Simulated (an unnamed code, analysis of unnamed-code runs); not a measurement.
# The self-interstitial B_i (6-fold void) in BP (F-43m) at charge 0

How does the lattice of BP (F-43m) respond to B_i (6-fold void) at charge 0, and which states lie at the filling edge? The model is a cell of 54 host atoms with 1 B put in.

Main program and level: unnamed code; plane-wave PAW DFT, PBE; relaxation and single points of a defect supercell.

## 1. Starting point

The cell holds 55 atoms: 28 B and 27 P. Its edges and angles: a = 9.648 Å, b = 9.648 Å, c = 9.648 Å, α = 60.0°, β = 60.0°, γ = 60.0°. It derives from BP (space group F-43m). Nearest the centre at fractional (0.792, 0.125, 0.292): B55 at 0.00 Å, P38 at 1.89 Å, B3 at 1.89 Å, B45 at 1.89 Å, P50 at 1.89 Å, P20 at 1.89 Å, B39 at 1.89 Å, P52 at 2.95 Å.

Coordinates:

```xyz
55
Lattice="0.0000 6.8221 6.8221 6.8221 0.0000 6.8221 6.8221 6.8221 0.0000" Properties=species:S:1:pos:R:3 pbc="T T T"
B     0.0000    0.0000    0.0000
P     3.4111    3.4111    3.4111
B     2.2740    2.2740    0.0000
P     5.6851    5.6851    3.4111
B     4.5481    4.5481    0.0000
P     7.9592    7.9592    3.4111
B     2.2740    0.0000    2.2740
P     5.6851    3.4111    5.6851
B     4.5481    2.2740    2.2740
P     7.9592    5.6851    5.6851
B     6.8221    4.5481    2.2740
P    10.2332    7.9592    5.6851
B     4.5481    0.0000    4.5481
P     7.9592    3.4111    7.9592
B     6.8221    2.2740    4.5481
P    10.2332    5.6851    7.9592
B     9.0962    4.5481    4.5481
P    12.5073    7.9592    7.9592
B     0.0000    2.2740    2.2740
P     3.4111    5.6851    5.6851
B     2.2740    4.5481    2.2740
P     5.6851    7.9592    5.6851
B     4.5481    6.8221    2.2740
P     7.9592   10.2332    5.6851
B     2.2740    2.2740    4.5481
P     5.6851    5.6851    7.9592
B     4.5481    4.5481    4.5481
P     7.9592    7.9592    7.9592
B     6.8221    6.8221    4.5481
P    10.2332   10.2332    7.9592
B     4.5481    2.2740    6.8221
P     7.9592    5.6851   10.2332
B     6.8221    4.5481    6.8221
P    10.2332    7.9592   10.2332
B     9.0962    6.8221    6.8221
P    12.5073   10.2332   10.2332
B     0.0000    4.5481    4.5481
P     3.4111    7.9592    7.9592
B     2.2740    6.8221    4.5481
P     5.6851   10.2332    7.9592
B     4.5481    9.0962    4.5481
P     7.9592   12.5073    7.9592
B     2.2740    4.5481    6.8221
P     5.6851    7.9592   10.2332
B     4.5481    6.8221    6.8221
P     7.9592   10.2332   10.2332
B     6.8221    9.0962    6.8221
P    10.2332   12.5073   10.2332
B     4.5481    4.5481    9.0962
P     7.9592    7.9592   12.5073
B     6.8221    6.8221    9.0962
P    10.2332   10.2332   12.5073
B     9.0962    9.0962    9.0962
P    12.5073   12.5073   12.5073
B     2.8426    7.3907    6.2536
```

Screening for the image-charge correction: ε∞ = 9.31, ε0 = 9.42, computed on the host (DFPT, PBEsol, on the r2SCAN cell), and a cell off the functional's own equilibrium shifts the ionic part.

The cell's shortest repeat is 9.6 Å.

The total moment is held at 1 μB.

## 2. Geometry, PBE

Random displacements of about 0.05 Å break the site symmetry at the start, so that the relaxation can reach a distorted minimum if there is one. Forces are taken at the zone centre alone. The electron count is odd, so at least one spin is unpaired; this run locks the moment at 1 μB.

q0_M1.relax_smeared/input.yaml

```yaml
crystal:
  lattice:
    - [0.0, 2.27404919, 2.27404919]
    - [2.27404919, 0.0, 2.27404919]
    - [2.27404919, 2.27404919, 0.0]
  atoms:
    - { symbol: B, position: [0.0, 0.0, 0.0] }
    - { symbol: P, position: [0.75, 0.75, 0.75] }
  supercell: [3, 3, 3]
  defects:
    - { interstitial: { symbol: B, position: [0.791667, 0.125, 0.291667] } }
basis:
  ecutwfc: 420
  xc_grid: 2
hamiltonian:
  xc: pbe
  pseudopotentials: { kind: paw, paw: { folder: soft_1 } }
kpoints:
  mp_grid: { grid: [1, 1, 1] }
magnetization:
  spin_polarized: true
  initial_magnetization: 1
  spin_locking: { lock_magnetization: hard }
scf:
  occupations: { method: fermi_dirac, width: 0.01 }
  max_iter: 80
output:
  forces: true
  charged_corrections: { epsilon: 9.31, static_epsilon: 9.42 }
relax:
  f_tol: 0.01
  max_steps: 80
  random_displacement: { amplitude: 0.05, seed: 1396 }
checkpoint:
  write: "../q0_M1.relax_smeared.run"
  compress: false
  write_wavefunctions: true
  write_every: 100000
```

On the command line:

```sh
$ dft run input.yaml --threads 4 --pin off --max-ram 7536MiB --backend cpu --events-out ev --progress --plain --runs-dir out
```

Numbers of over 12 decimals in the logs are rounded to 6 here.

What it wrote:

```text
[... repeated set-up lines and file paths are left out, and long positions are rounded to six places ...]
Engine: dft, aarch64-unknown-linux-gnu
Pseudopotentials: kind: paw
Pseudopotential: B, paw, valence charge 3, recommended cutoff 420 eV (normal), soft_1/B.paw
Pseudopotential: P, paw, valence charge 5, recommended cutoff 420 eV (normal), soft_1/P.paw
Functional definition: PBE
  parameter kappa = 0.804
  parameter beta = 0.066725
  exchange = pbe_x(kappa = kappa, mu = beta*pi^2/3)
  correlation = pbe_c(beta = beta)
Crystal: 55 atoms, lattice volume = 635.029 Å³
Basis set: ecut = 420 eV, 12339 PW (Γ), exchange–correlation on 144×144×144 points (8 copies of the dense FFT grid, shifted against one another)
Bands: 165, of which v1, the nominal top of the filled ones, is band 110 counted from 1 (109 counted from 0)
Symmetry: 1 space group operations
k-points: 1
Non-local potential: B, projectors of the file, l = 0: 2, l = 1: 2, l = 2: 1
Non-local potential: P, projectors of the file, l = 0: 2, l = 1: 2, l = 2: 1
PAW form: soft (Blöchl's): semilocal exchange-correlation on the pseudo side does not see the compensation charge
PAW one-centre angular grid: B, 110 points (default); XC on 64 Gauss nodes
PAW one-centre angular grid: P, 110 points (default); XC on 64 Gauss nodes
Initial density: superposition of atomic densities (chi_scale 0.1, normalization cell)
Starting moments: Σ|m| = 1 μB on 55 of 55 sites
Initial wavefunctions: pseudopotential atomic-orbital guess
Functional: x = pbe(κ = 0.804, μ = 0.219515), c = pbe(β = 0.066725)
SCF iter   1: F=—  HF=-24790.005587 eV  |F-HF|=—  |Δ(HF+E_count)|=         —  Δρ=4.76e-2 (↑4.75e-2 ↓4.76e-2)  dr2=6.72e1  dr2_m=3.08e-2  M=1.000 μB ∫|m|=1.005 μB  β_m=0.30  ethr=3.10e-3  ⟨swp⟩=8.0  Hψ=1658  notcnv=0  defer=12
preconditioner: auto → Resta (q_TF=auto, 2.285 Å⁻¹)  ε∞=5.3  [insulator: Δε(μ)=0.631 eV  Ē_g=10.468 eV  σ=0.010 eV  W_gap=1.00  n_scr=136 (ndim 8)  ℏωp=21.8 eV  f_vac=0.000  D(μ)=0.00/eV (n_scr^D=0)  ε∞_Penn≈5.3]
spin=Collinear: Resta preconditioning applied to the charge; magnetization (m = ρ↑ − ρ↓) channel mixes plain (no charge-response kernel on spin).
SCF iter   2: F=—  HF=-24777.443102 eV  |F-HF|=—  |Δ(HF+E_count)|=    1.26e1  Δρ=3.19e-2 (↑3.18e-2 ↓3.19e-2)  dr2=2.84e1  dr2_m=1.55e-2  M=1.000 μB ∫|m|=1.018 μB  β_m=0.57  ethr=3.10e-3  ⟨swp⟩=2.5  Hψ=559  notcnv=0  defer=98
SCF iter   3: F=—  HF=-24768.741112 eV  |F-HF|=—  |Δ(HF+E_count)|=    8.70e0  Δρ=6.12e-3 (↑6.03e-3 ↓6.12e-3)  dr2=1.03e0  dr2_m=1.20e-3  M=1.000 μB ∫|m|=1.100 μB  β_m=0.74  ethr=3.10e-3  ⟨swp⟩=3.0  Hψ=477  notcnv=0  defer=98
SCF iter   4: F=—  HF=-24768.655990 eV  |F-HF|=—  |Δ(HF+E_count)|=   8.51e-2  Δρ=1.12e-3 (↑1.12e-3 ↓1.11e-3)  dr2=2.74e-2  dr2_m=8.26e-5  M=1.000 μB ∫|m|=1.142 μB  β_m=0.87  ethr=4.70e-4  ⟨swp⟩=3.0  Hψ=612  notcnv=0  defer=98
SCF iter   5: F=—  HF=-24768.689542 eV  |F-HF|=—  |Δ(HF+E_count)|=   3.36e-2  Δρ=2.82e-4 (↑2.74e-4 ↓2.82e-4)  dr2=2.04e-3  dr2_m=9.66e-6  M=1.000 μB ∫|m|=1.151 μB  β_m=0.92  ethr=1.25e-5  ⟨swp⟩=3.0  Hψ=477  notcnv=0  defer=98
SCF iter   6: F=—  HF=-24768.691753 eV  |F-HF|=—  |Δ(HF+E_count)|=   2.21e-3  Δρ=9.05e-5 (↑9.05e-5 ↓8.17e-5)  dr2=4.34e-4  dr2_m=1.21e-6  M=1.000 μB ∫|m|=1.152 μB  β_m=0.85  ethr=9.30e-7  ⟨swp⟩=2.5  Hψ=465  notcnv=0  defer=98
SCF iter   7: F=—  HF=-24768.691804 eV  |F-HF|=—  |Δ(HF+E_count)|=   5.05e-5  Δρ=2.40e-5 (↑1.73e-5 ↓2.40e-5)  dr2=1.31e-5  dr2_m=5.03e-7  M=1.000 μB ∫|m|=1.152 μB  β_m=0.87  ethr=1.98e-7  ⟨swp⟩=3.0  Hψ=403  notcnv=0  defer=98
SCF iter   8: F=—  HF=-24768.691813 eV  |F-HF|=—  |Δ(HF+E_count)|=   8.63e-6  Δρ=7.19e-6 (↑6.52e-6 ↓7.19e-6)  dr2=1.12e-6  dr2_m=1.05e-7  M=1.000 μB ∫|m|=1.152 μB  β_m=0.91  ethr=1.14e-9  ⟨swp⟩=5.0  Hψ=973  notcnv=0
SCF iter   9: F=—  HF=-24768.691814 eV  |F-HF|=—  |Δ(HF+E_count)|=   1.05e-6  Δρ=3.20e-6 (↑1.97e-6 ↓3.20e-6)  dr2=1.44e-7  dr2_m=2.40e-8  M=1.000 μB ∫|m|=1.152 μB  β_m=0.96  ethr=5.10e-10  ⟨swp⟩=4.0  Hψ=785  notcnv=0
SCF iter  10: F=-24768.691814 eV  HF=-24768.691814 eV  |F-HF|=4.68e-9  |Δ(HF+E_count)|=   1.27e-7  Δρ=1.06e-6 (↑6.41e-7 ↓1.06e-6)  dr2=1.85e-8  dr2_m=2.39e-9  M=1.000 μB ∫|m|=1.152 μB  ethr=6.58e-11  ⟨swp⟩=3.5  Hψ=727  notcnv=0
SCF 1 converged in 10 iterations: F = -24768.691814 eV  dr2 = 1.85e-8
  greatest PAW one-centre occupation: 0.766 electrons in one spin orbital (limit 2), on the P atom at site 19 (counted from 0), in its partial waves of l = 0
relax step   1: F+E_penalty+E_count = -24768.69181372 eV  Δ(F+E_penalty+E_count) = +0.000e0 eV  max|allowed force component| = 1.853e0 eV/Å  Δτ_max = 0.0000 Å  (10 SCF iters, dr2 threshold 2.50e-6 eV, accepted)
[... the SCF cycles and remarks between the steps are left out from here to the last step ...]
relax step   2: F+E_penalty+E_count = -24770.10981349 eV  Δ(F+E_penalty+E_count) = -1.418e0 eV  max|allowed force component| = 1.072e0 eV/Å  Δτ_max = 0.0894 Å  (7 SCF iters, dr2 threshold 1.00e-4 eV, accepted)
relax step   3: F+E_penalty+E_count = -24770.51917196 eV  Δ(F+E_penalty+E_count) = -4.094e-1 eV  max|allowed force component| = 4.755e-1 eV/Å  Δτ_max = 0.2000 Å  (7 SCF iters, dr2 threshold 7.19e-5 eV, accepted)
relax step   4: F+E_penalty+E_count = -24770.52956939 eV  Δ(F+E_penalty+E_count) = -1.040e-2 eV  max|allowed force component| = 6.049e-1 eV/Å  Δτ_max = 0.1417 Å  (7 SCF iters, dr2 threshold 4.44e-5 eV, accepted)
relax step   5: F+E_penalty+E_count = -24770.58370754 eV  Δ(F+E_penalty+E_count) = -5.414e-2 eV  max|allowed force component| = 1.602e-1 eV/Å  Δτ_max = 0.1282 Å  (5 SCF iters, dr2 threshold 7.19e-5 eV, accepted)
relax step   6: F+E_penalty+E_count = -24770.58816289 eV  Δ(F+E_penalty+E_count) = -4.455e-3 eV  max|allowed force component| = 9.057e-2 eV/Å  Δτ_max = 0.0250 Å  (7 SCF iters, dr2 threshold 1.80e-6 eV, accepted)
relax step   7: F+E_penalty+E_count = -24770.59059319 eV  Δ(F+E_penalty+E_count) = -2.430e-3 eV  max|allowed force component| = 1.990e-2 eV/Å  Δτ_max = 0.0069 Å  (7 SCF iters, dr2 threshold 5.75e-7 eV, accepted)
SCF iter   1: F=—  HF=-24770.590254 eV  |F-HF|=—  |Δ(HF+E_count)|=         —  Δρ=4.26e-5 (↑4.04e-5 ↓4.26e-5)  dr2=4.58e-5  dr2_m=3.34e-7  M=1.000 μB ∫|m|=1.150 μB  β_m=0.30  ethr=2.81e-7  ⟨swp⟩=5.0  Hψ=777  notcnv=0  defer=100
SCF iter   2: F=—  HF=-24770.590652 eV  |F-HF|=—  |Δ(HF+E_count)|=   3.98e-4  Δρ=3.00e-5 (↑2.82e-5 ↓3.00e-5)  dr2=1.96e-5  dr2_m=1.92e-7  M=1.000 μB ∫|m|=1.150 μB  β_m=0.60  ethr=2.09e-8  ⟨swp⟩=1.0  Hψ=380  notcnv=0  defer=100
SCF iter   3: F=—  HF=-24770.590648 eV  |F-HF|=—  |Δ(HF+E_count)|=   3.82e-6  Δρ=4.63e-6 (↑4.00e-6 ↓4.63e-6)  dr2=3.93e-7  dr2_m=1.40e-8  M=1.000 μB ∫|m|=1.150 μB  β_m=0.74  ethr=8.96e-9  ⟨swp⟩=2.0  Hψ=407  notcnv=0  defer=100
iter 4 did not close the SCF: its close was put off for a magnetic moment that had not settled (scf_convergence_deferred on its scf_iter line)
SCF iter   4: F=-24770.590648 eV  HF=-24770.590648 eV  |F-HF|=4.40e-9  |Δ(HF+E_count)|=   3.49e-8  Δρ=1.13e-6 (↑9.79e-7 ↓1.13e-6)  dr2=2.38e-8  dr2_m=1.31e-9  M=1.000 μB ∫|m|=1.150 μB  β_m=0.81  ethr=4.57e-11  ⟨swp⟩=5.0  Hψ=910  notcnv=0
SCF iter   5: F=-24770.590648 eV  HF=-24770.590648 eV  |F-HF|=6.26e-10  |Δ(HF+E_count)|=   8.61e-9  Δρ=2.89e-7 (↑2.84e-7 ↓2.89e-7)  dr2=2.12e-9  dr2_m=1.17e-10  M=1.000 μB ∫|m|=1.150 μB  ethr=1.09e-11  ⟨swp⟩=1.5  Hψ=793  notcnv=0
SCF 8 converged in 5 iterations: F = -24770.590648 eV  dr2 = 2.12e-9
relax step   8: F+E_penalty+E_count = -24770.59064830 eV  Δ(F+E_penalty+E_count) = -5.511e-5 eV  max|allowed force component| = 2.408e-3 eV/Å  Δτ_max = 0.0010 Å  (5 SCF iters, accepted)
NSCF: frozen V_eff on 1 k-points
the band table was solved once a step of the walk had ended and its energy, with any forces and stress, was formed, with the checks that follow a solve (1888 applications of the Hamiltonian). They found nothing against the state; [...]
SCF converged after 5 iterations
Magnetization: 1.0000 μB (110.0000 up, 109.0000 down)
Absolute magnetization: 1.1551 μB (∫|ρ↑−ρ↓|, with the PAW one-centre terms)
Spin contamination: 0.0031 ħ² per cell (⟨S²⟩ above its minimum at these occupations)
Per-site moments (μB) at R_I (Å): [(0.00313446, 0.798365), (0.000992791, 0.806859), (0.010599, 0.728051), [... 52 left out ...]
Free energy (F): -24770.590648 eV
Harris-Foulkes:  -24770.590648 eV  (|F-HF|=6.26e-10)
Internal energy: -24770.590648 eV  (E = F + TS)
E sigma→0 (E₀):  -24770.590648 eV
Fermi energy:    9.775928 (↑ 10.039355, ↓ 9.664711) eV
--- Per-component energies (eV) ---
  E_band       = 644.323983
  E_kinetic    = 3366.031754
  E_local      = -1758.307132  (includes V_loc(G=0)·N_el)
  E_nonlocal   = 1072.038571
  E_hartree    = 509.862406
  E_xc         = -2923.915434
  E_vxc        = -2776.627923  (∫ρ·V_xc dr)
  E_paw        = -17258.337695  (= ΣΔE_a)
  E_vpaw       = -278.536106  (= ΣTr[D̂ρ^β])
  E_aug_tail   = 0.000171  (compensation charges beyond the density's cutoff)
  E_ewald      = -7777.963289
  E_smearing   = -0.000000  (= −TS)
  E_closure    = 0.000000  (closes the sum)
  Σ components = -24770.590648   (vs F -24770.590648, Δ=0.00e0)
--- Forces (eV/Å), atoms counted from 1 ---
  atom   1  B      0.00007808     0.00056295    -0.00007470
  atom   2  P      0.00065366     0.00086755    -0.00076239
  atom   3  B     -0.00175041    -0.00206895     0.00160400
  [... 16 atoms left out ...]
  atom  20  P     -0.00029814     0.00223705     0.00058078
  [... 1 atom left out ...]
  atom  22  P     -0.00118458    -0.00094278     0.00081715
  [... 15 atoms left out ...]
  atom  38  P     -0.00025114    -0.00085254    -0.00207405
  atom  39  B     -0.00167646    -0.00142429    -0.00012583
  [... 1 atom left out ...]
  atom  41  B      0.00034411    -0.00011586    -0.00018196
  [... 3 atoms left out ...]
  atom  45  B      0.00107946    -0.00116106     0.00114036
  [... 4 atoms left out ...]
  atom  50  P      0.00188635    -0.00065876     0.00030676
  [... 1 atom left out ...]
  atom  52  P     -0.00041440    -0.00105132     0.00050995
  [... 2 atoms left out ...]
  atom  55  B      0.00129015    -0.00104484    -0.00050774
  max |Σ_I F_I| component: 1.15e-5 eV/Å
--- Band table (eV) ---
  k-point 0 ↑: bands = ["-6.4165", "-5.2444", "-4.4260", "-4.4260", [... 157 left out ...] "16.7255", "16.7259", "17.1039", "17.3270"]
  k-point 0 ↓: bands = ["-6.3454", "-5.1632", "-4.3831", "-4.3831", [... 157 left out ...] "16.7687", "16.7690", "17.2337", "17.3357"]
--- Relaxed structure (8 steps of the walk, 8 accepted, 0 SCFs on fresh bases) ---
  F+E_penalty+E_count = -24770.59064830 eV   max|allowed force component| = 2.408e-3 eV/Å
  atoms:
    - { symbol: B, position: [0.001360, -0.000644, -0.002639] }
    - { symbol: P, position: [0.249267, 0.251060, 0.249844] }
    - { symbol: B, position: [-0.014148, 0.004177, 0.339209] }
    [... 16 atoms left out ...]
    - { symbol: P, position: [0.580149, 0.255114, 0.243030] }
    [... 1 atom left out ...]
    - { symbol: P, position: [0.582236, 0.248360, 0.586608] }
    [... 15 atoms left out ...]
    - { symbol: P, position: [0.921152, 0.255112, 0.243028] }
    - { symbol: B, position: [0.670220, 0.004199, 0.339190] }
    [... 1 atom left out ...]
    - { symbol: B, position: [0.666685, 0.000651, 0.665420] }
    [... 3 atoms left out ...]
    - { symbol: B, position: [0.670232, 0.319796, 0.339177] }
    [... 4 atoms left out ...]
    - { symbol: P, position: [0.921150, 0.914121, 0.243025] }
    [... 1 atom left out ...]
    - { symbol: P, position: [0.914393, 0.916193, 0.586629] }
    [... 2 atoms left out ...]
    - { symbol: B, position: [0.782083, 0.116001, 0.319308] }
```

Wall time 62 s (4 threads of Arm Neoverse V1, shared host); peak memory 1 GiB; 3.6 min of CPU time.

The steps of the relaxation:

| step | energy less that of the first step (eV) | largest force component (eV/Å) |
| --- | --- | --- |
| 1 | 0.0000 | 1.8533 |
| 2 | -1.4180 | 1.0725 |
| 3 | -1.8274 | 0.4755 |
| 4 | -1.8378 | 0.6049 |
| 5 | -1.8919 | 0.1602 |
| 6 | -1.8963 | 0.0906 |
| 7 | -1.8988 | 0.0199 |
| 8 | -1.8988 | 0.0024 |

The atoms that moved most (Å, from the sites as typed, ahead of the random displacement, the mean shift of all atoms taken out):

| atom | dx | dy | dz | length |
| --- | --- | --- | --- | --- |
| B55 | 0.125 | 0.125 | -0.125 | 0.217 |
| B45 | -0.055 | 0.066 | -0.066 | 0.109 |
| B39 | 0.066 | 0.066 | 0.055 | 0.109 |
| B3 | 0.066 | -0.054 | -0.066 | 0.108 |
| P50 | -0.067 | -0.015 | 0.015 | 0.070 |
| P38 | -0.015 | -0.015 | 0.067 | 0.070 |
| P20 | -0.015 | -0.067 | 0.015 | 0.070 |
| P26 | 0.010 | -0.038 | 0.038 | 0.054 |

The largest force component ends at 0.0024 eV/Å, within the tolerance of 0.01 eV/Å. The energy fell by 1.90 eV, counted from the randomly displaced start.

Neighbours of B55 at the end:

| atom | distance (Å) |
| --- | --- |
| B3 | 1.765 |
| B39 | 1.765 |
| B45 | 1.765 |
| P50 | 1.992 |
| P38 | 1.992 |
| P20 | 1.992 |
| B41 | 2.727 |
| P52 | 2.803 |
| P34 | 2.803 |
| P22 | 2.803 |

[end of part 1 of 2]

[Logs are printed without paths, hosts, clocks, repeated set-up lines and the standing remarks that a program may print on its own settings, such as how far it seeks lower states.]

[Hosts, paths, dates, database ids (printed as entryN), source tags and the programs' standing remarks are cut or masked in the printed files.]

[A defect's name tells the site on which it was built; relaxed atoms can leave that site.]

[For some hosts the program warned that the k-mesh of the response run may be too coarse for force constants and the static dielectric constant; such warnings are not shown here.]
